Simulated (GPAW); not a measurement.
## HgS (Cinnabar): changed settings of a GW run in GPAW

A base run on HgS (Cinnabar), then changed inputs.

Main program and level: GPAW 26.7.0; PBE and many-body steps on it, plane waves.

**1. Set-up**

The structure is trigonal, space group P3_221 (No. 154). The conventional cell has a = 4.145 Å, b = 4.145 Å, c = 9.496 Å, α = 90.00°, β = 90.00°, γ = 120.00°. Nearest to Hg lie 2 S at 2.37 Å. Nearest to S lie 2 Hg at 2.37 Å. Farther neighbours and most contacts between anions are not listed.

As a file:

```xyz
6
Lattice="4.1450 0.0000 0.0000 -2.0725 3.5897 0.0000 0.0000 0.0000 9.4960" Properties=species:S:1:pos:R:3 pbc="T T T"
Hg    2.9836    0.0000    6.3307
Hg   -1.4918    2.5838    3.1653
Hg    0.5807    1.0058    0.0000
S     2.0265    0.0000    1.5827
S    -1.0132    1.7550    7.9133
S     1.0593    1.8347    4.7480
```

The cell and positions come from the Crystallography Open Database and are kept as given unless a step says otherwise. Spin-orbit coupling is left out unless a step names it.

**2. Base**

This step: GPAW 26.7.0; G0W0 on PBE, plane waves, PAW.

G0W0 replaces the xc potential by the self-energy, built once from these orbitals. Only a window of levels is corrected, while the sums run over the empty bands that the input names.

File run.py:

```python
import json
import numpy as np
from gpaw.mpi import world
from gpaw.response.g0w0 import G0W0

gw = G0W0('full.gpw',
    filename='gw',
    kpts=[0],
    bands=(34, 38),
    ecut=50,
    nbands=113,
    integrate_gamma='WS',
    ppa=True)
gw.calculate()
res = {mode: {k: v for k, v in r.items() if k != 'sigma_eskwn'}
       for mode, r in gw.all_results.items()}

if world.rank == 0:
    with open('result.json', 'w') as f:
        json.dump(res, f, default=lambda x: x.tolist())
```

Run with:

```bash
$ mpirun -n 4 gpaw python run.py
```

Numbers of over 12 decimals in the logs are rounded to 6 here.

What it wrote:

```text
Using integrator: PointIntegrator
FrequencyGridDescriptor(from 0.000+0.000j to 0.000+27.211j eV, 2 points)
Nonperiodic BCs:  [False False False]
Using integrator: PointIntegrator
FrequencyGridDescriptor(from 0.000+0.000j to 0.000+27.211j eV, 2 points)
Nonperiodic BCs:  [False False False]
  ___  _ _ _
 |   || | | |
 | | || | | |
 |__ ||_____|
 |___|

BZ k-points: Symmetries present (total): 2

  [... matrices ...]
18 k-points: 3 x 3 x 2 Monkhorst-Pack grid + [0.000000,0.000000,1/4]
8 k-points in the irreducible part of the Brillouin zone
       k-points in crystal coordinates                weights
   0:     0.00000000    0.00000000    0.00000000          1/18
   1:     0.00000000    0.00000000    0.50000000          1/18
   2:     0.33333333   -0.33333333    0.00000000          2/18
   3:     0.33333333   -0.33333333    0.50000000          2/18
   4:     0.33333333    0.00000000    0.00000000          4/18
   5:     0.33333333    0.00000000    0.50000000          4/18
   6:     0.33333333    0.33333333    0.00000000          2/18
   7:     0.33333333    0.33333333    0.50000000          2/18

Distributing spins, k-points and bands (1 x 1 x 4) over 4 processes
Number of blocks: 1

Quasi particle states:
k-points (IBZ indices): [0]
Band range: (34, 38)
  [... matrices ...]
Computational parameters:
Plane wave cut-off: 50 eV
Number of bands: 113
Coulomb cutoff: None
Broadening: 0.1 eV

fxc modes: GW
Kernel: RPA
Using Godby-Needs plasmon-pole approximation:
  Fitting energy: i*E0, E0 = 1.000 Hartree
Summing all q:

Calculating screened Coulomb potential
No Coulomb truncation
FrequencyGridDescriptor(from 0.000+0.000j to 0.000+27.211j eV, 2 points)
Removing empty qpoint cache files...

Calculating chi0 body with:
    Ground state adapter containing:
    Number of spins: 1
    Number of kpoints: 18
    Number of irreducible kpoints: 8
    Number of completely occupied states: 36
    Number of partially occupied states: 36
    Occupied states memory: 11.6279296875 M / cpu

    Linear response parametrization:
    q_c: [0.0, 0.0, 0.0]
    Number of frequency points: 2
    Planewave cutoff: 50.0
    Number of bands: 113
    Number of planewaves: 113
    Broadening (eta): 1e-06
    comm.size: 4
    kncomm.size: 4
    blockcomm.size: 1

    Memory estimate of potentially large arrays:
        chi0_wGG: 0.389679 M / cpu
Integrating chi0 body.

Symmetries of q_c:
    Direct symmetries (Uq -> q): 2
    Indirect symmetries (TUq -> q): 2
In total 4 allowed symmetries.

  [... matrices ...]
8 groups of equivalent kpoints. 55.555556% reduction.

Integral kind: response function
Integrating chi0 head and wings.

Symmetries of q_c:
    Direct symmetries (Uq -> q): 2
    Indirect symmetries (TUq -> q): 2
In total 4 allowed symmetries.

  [... matrices ...]
8 groups of equivalent kpoints. 55.555556% reduction.

Integral kind: response function wings

Calculating chi0 body with:
    Ground state adapter containing:
    Number of spins: 1
    Number of kpoints: 18
    Number of irreducible kpoints: 8
    Number of completely occupied states: 36
    Number of partially occupied states: 36
    Occupied states memory: 11.6279296875 M / cpu

[... the further q-points ...]

Results:
f:      Occupation numbers
eps:     KS-eigenvalues [eV]
vxc:     KS vxc [eV]
exx:     Exact exchange [eV]
sigma:   Self-energies [eV]
dsigma:  Self-energy derivatives
Z:       Renormalization factors
qp:      QP-energies [eV]

k-point 0 (0): (0.000, 0.000, 0.000)                GW
band       f     eps     vxc     exx   sigma  dsigma       Z      qp
                                                                   GW
  34   1.000   4.734 -17.884 -20.786   2.887  -0.274   0.785   4.723
  35   1.000   4.734 -17.884 -20.786   2.887  -0.274   0.785   4.723
  36   0.000   6.205 -18.389 -15.208  -2.154  -0.244   0.804   7.030
  37   0.000   8.138 -13.668  -9.554  -3.251  -0.231   0.812   8.838
```

The job ended after 36 s (4 MPI ranks of Arm Neoverse V1, shared host; peak memory 1.3 GiB).

This step gave:

| Item | Value |
| --- | --- |
| G0W0 gap on the points computed | 2.307 eV |
| least direct G0W0 gap on the computed points | 2.307 eV |
| Z at the valence top | 0.7847 |
| Z at the conduction bottom | 0.8037 |
| starting gap on the mesh | 1.470 eV |
| k of the valence top | 0, 0, 0 |
| k of the conduction bottom | 0, 0, 0 |

The gap on the mesh goes from 1.47 eV to 2.31 eV, a correction of +0.84 eV.

**3. Low response cutoff**

run.py: that of step 2 with these lines changed.

```diff
@@ -9,3 +9,3 @@
     bands=(34, 38),
-    ecut=50,
+    ecut=30,
     nbands=113,
```

Run with:

```bash
$ mpirun -n 4 gpaw python run.py
```

What it wrote:

```text
Using integrator: PointIntegrator
FrequencyGridDescriptor(from 0.000+0.000j to 0.000+27.211j eV, 2 points)
Nonperiodic BCs:  [False False False]
Using integrator: PointIntegrator
FrequencyGridDescriptor(from 0.000+0.000j to 0.000+27.211j eV, 2 points)
Nonperiodic BCs:  [False False False]
  ___  _ _ _
 |   || | | |
 | | || | | |
 |__ ||_____|
 |___|

BZ k-points: Symmetries present (total): 2

  [... matrices ...]
18 k-points: 3 x 3 x 2 Monkhorst-Pack grid + [0.000000,0.000000,1/4]
8 k-points in the irreducible part of the Brillouin zone
       k-points in crystal coordinates                weights
   0:     0.00000000    0.00000000    0.00000000          1/18
   1:     0.00000000    0.00000000    0.50000000          1/18
   2:     0.33333333   -0.33333333    0.00000000          2/18
[...]
6:     0.33333333    0.33333333    0.00000000          2/18
   7:     0.33333333    0.33333333    0.50000000          2/18

Distributing spins, k-points and bands (1 x 1 x 4) over 4 processes
Number of blocks: 1

Quasi particle states:
k-points (IBZ indices): [0]
Band range: (34, 38)
  [... matrices ...]
Computational parameters:
Plane wave cut-off: 30 eV
Number of bands: 113
Coulomb cutoff: None
Broadening: 0.1 eV

fxc modes: GW
Kernel: RPA
Using Godby-Needs plasmon-pole approximation:
  Fitting energy: i*E0, E0 = 1.000 Hartree
Summing all q:

Calculating screened Coulomb potential
No Coulomb truncation
FrequencyGridDescriptor(from 0.000+0.000j to 0.000+27.211j eV, 2 points)
Removing empty qpoint cache files...

Calculating chi0 body with:
    Ground state adapter containing:
    Number of spins: 1
    Number of kpoints: 18
    Number of irreducible kpoints: 8
    Number of completely occupied states: 36
    Number of partially occupied states: 36
    Occupied states memory: 11.6279296875 M / cpu

    Linear response parametrization:
    q_c: [0.0, 0.0, 0.0]
    Number of frequency points: 2
    Planewave cutoff: 30.0
    Number of bands: 113
    Number of planewaves: 51
    Broadening (eta): 1e-06
    comm.size: 4
    kncomm.size: 4
    blockcomm.size: 1

    Memory estimate of potentially large arrays:
        chi0_wGG: 0.079376 M / cpu
Integrating chi0 body.

Symmetries of q_c:
    Direct symmetries (Uq -> q): 2
    Indirect symmetries (TUq -> q): 2
In total 4 allowed symmetries.

  [... matrices ...]
8 groups of equivalent kpoints. 55.555556% reduction.

Integral kind: response function
Integrating chi0 head and wings.

Symmetries of q_c:
    Direct symmetries (Uq -> q): 2
    Indirect symmetries (TUq -> q): 2
In total 4 allowed symmetries.

  [... matrices ...]
8 groups of equivalent kpoints. 55.555556% reduction.

Integral kind: response function wings

Calculating chi0 body with:
    Ground state adapter containing:
    Number of spins: 1
    Number of kpoints: 18
    Number of irreducible kpoints: 8
    Number of completely occupied states: 36
    Number of partially occupied states: 36
    Occupied states memory: 11.6279296875 M / cpu

[... the further q-points ...]

Results:
f:      Occupation numbers
eps:     KS-eigenvalues [eV]
vxc:     KS vxc [eV]
exx:     Exact exchange [eV]
sigma:   Self-energies [eV]
dsigma:  Self-energy derivatives
Z:       Renormalization factors
qp:      QP-energies [eV]

k-point 0 (0): (0.000, 0.000, 0.000)                GW
band       f     eps     vxc     exx   sigma  dsigma       Z      qp
                                                                   GW
  34   1.000   4.734 -17.884 -20.786   2.935  -0.262   0.793   4.761
  35   1.000   4.734 -17.884 -20.786   2.935  -0.262   0.793   4.761
  36   0.000   6.205 -18.389 -15.208  -2.224  -0.234   0.811   6.980
  37   0.000   8.138 -13.668  -9.554  -3.307  -0.227   0.815   8.795
```

Elapsed: 35 s, on 4 MPI ranks; peak memory 1.4 GiB; 2.3 min of CPU time.

This step gave:

```
G0W0 gap on the points computed              : 2.219 eV
least direct G0W0 gap on the computed points : 2.219 eV
Z at the valence top                         : 0.7925
Z at the conduction bottom                   : 0.8106
starting gap on the mesh                     : 1.470 eV
k of the valence top                         : 0, 0, 0
k of the conduction bottom                   : 0, 0, 0
```

**4. Wider window of levels**

run.py: that of step 3 with these lines changed.

```diff
@@ -8,4 +8,4 @@
     kpts=[0],
-    bands=(34, 38),
-    ecut=30,
+    bands=(30, 40),
+    ecut=50,
     nbands=113,
```

Run with:

```bash
$ mpirun -n 4 gpaw python run.py
```

What it wrote:

```text
Using integrator: PointIntegrator
FrequencyGridDescriptor(from 0.000+0.000j to 0.000+27.211j eV, 2 points)
Nonperiodic BCs:  [False False False]
Using integrator: PointIntegrator
FrequencyGridDescriptor(from 0.000+0.000j to 0.000+27.211j eV, 2 points)
Nonperiodic BCs:  [False False False]
  ___  _ _ _
 |   || | | |
 | | || | | |
 |__ ||_____|
 |___|

BZ k-points: Symmetries present (total): 2

  [... matrices ...]
18 k-points: 3 x 3 x 2 Monkhorst-Pack grid + [0.000000,0.000000,1/4]
8 k-points in the irreducible part of the Brillouin zone
[...]
sigma:   Self-energies [eV]
dsigma:  Self-energy derivatives
Z:       Renormalization factors
qp:      QP-energies [eV]

k-point 0 (0): (0.000, 0.000, 0.000)                GW
band       f     eps     vxc     exx   sigma  dsigma       Z      qp
                                                                   GW
  30   1.000   3.342 -15.440 -18.363   2.829  -0.284   0.779   3.269
  31   1.000   3.342 -15.440 -18.363   2.829  -0.284   0.779   3.269
  32   1.000   3.440 -16.173 -18.189   2.097  -0.260   0.794   3.504
[...]
38   0.000   8.138 -13.668  -9.554  -3.251  -0.231   0.812   8.838
  39   0.000   9.748 -14.698  -9.582  -3.666  -0.239   0.807  10.918
```

Run time: 39 s. Hardware: 4 MPI ranks; peak memory 1.4 GiB; 2.6 min of CPU time.

This step gave:

| Item | Value |
| --- | --- |
| G0W0 gap on the points computed | 2.307 eV |
| least direct G0W0 gap on the computed points | 2.307 eV |
| starting gap on the mesh | 1.470 eV |
| k of the valence top | 0, 0, 0 |
| k of the conduction bottom | 0, 0, 0 |

Against G0W0 in GPAW (3×3×2 mesh, 113 bands, screening to 50 eV, Godby-Needs plasmon pole), the gap moves by +0.000 eV.

[end of part 1 of 2]

[Paths, hosts, dates, memory and timing lines, banners, echoed tables and standing remarks are left out of the program output.]

[Logs are printed without paths, hosts, clocks, repeated set-up lines and the standing remarks that a program may print on its own settings, such as how far it seeks lower states.]

[Runs of the session that timed out or met a known fault of the program may be left out.]

[Hosts, paths, dates, database ids (printed as entryN), source tags and the programs' standing remarks are cut or masked in the printed files.]
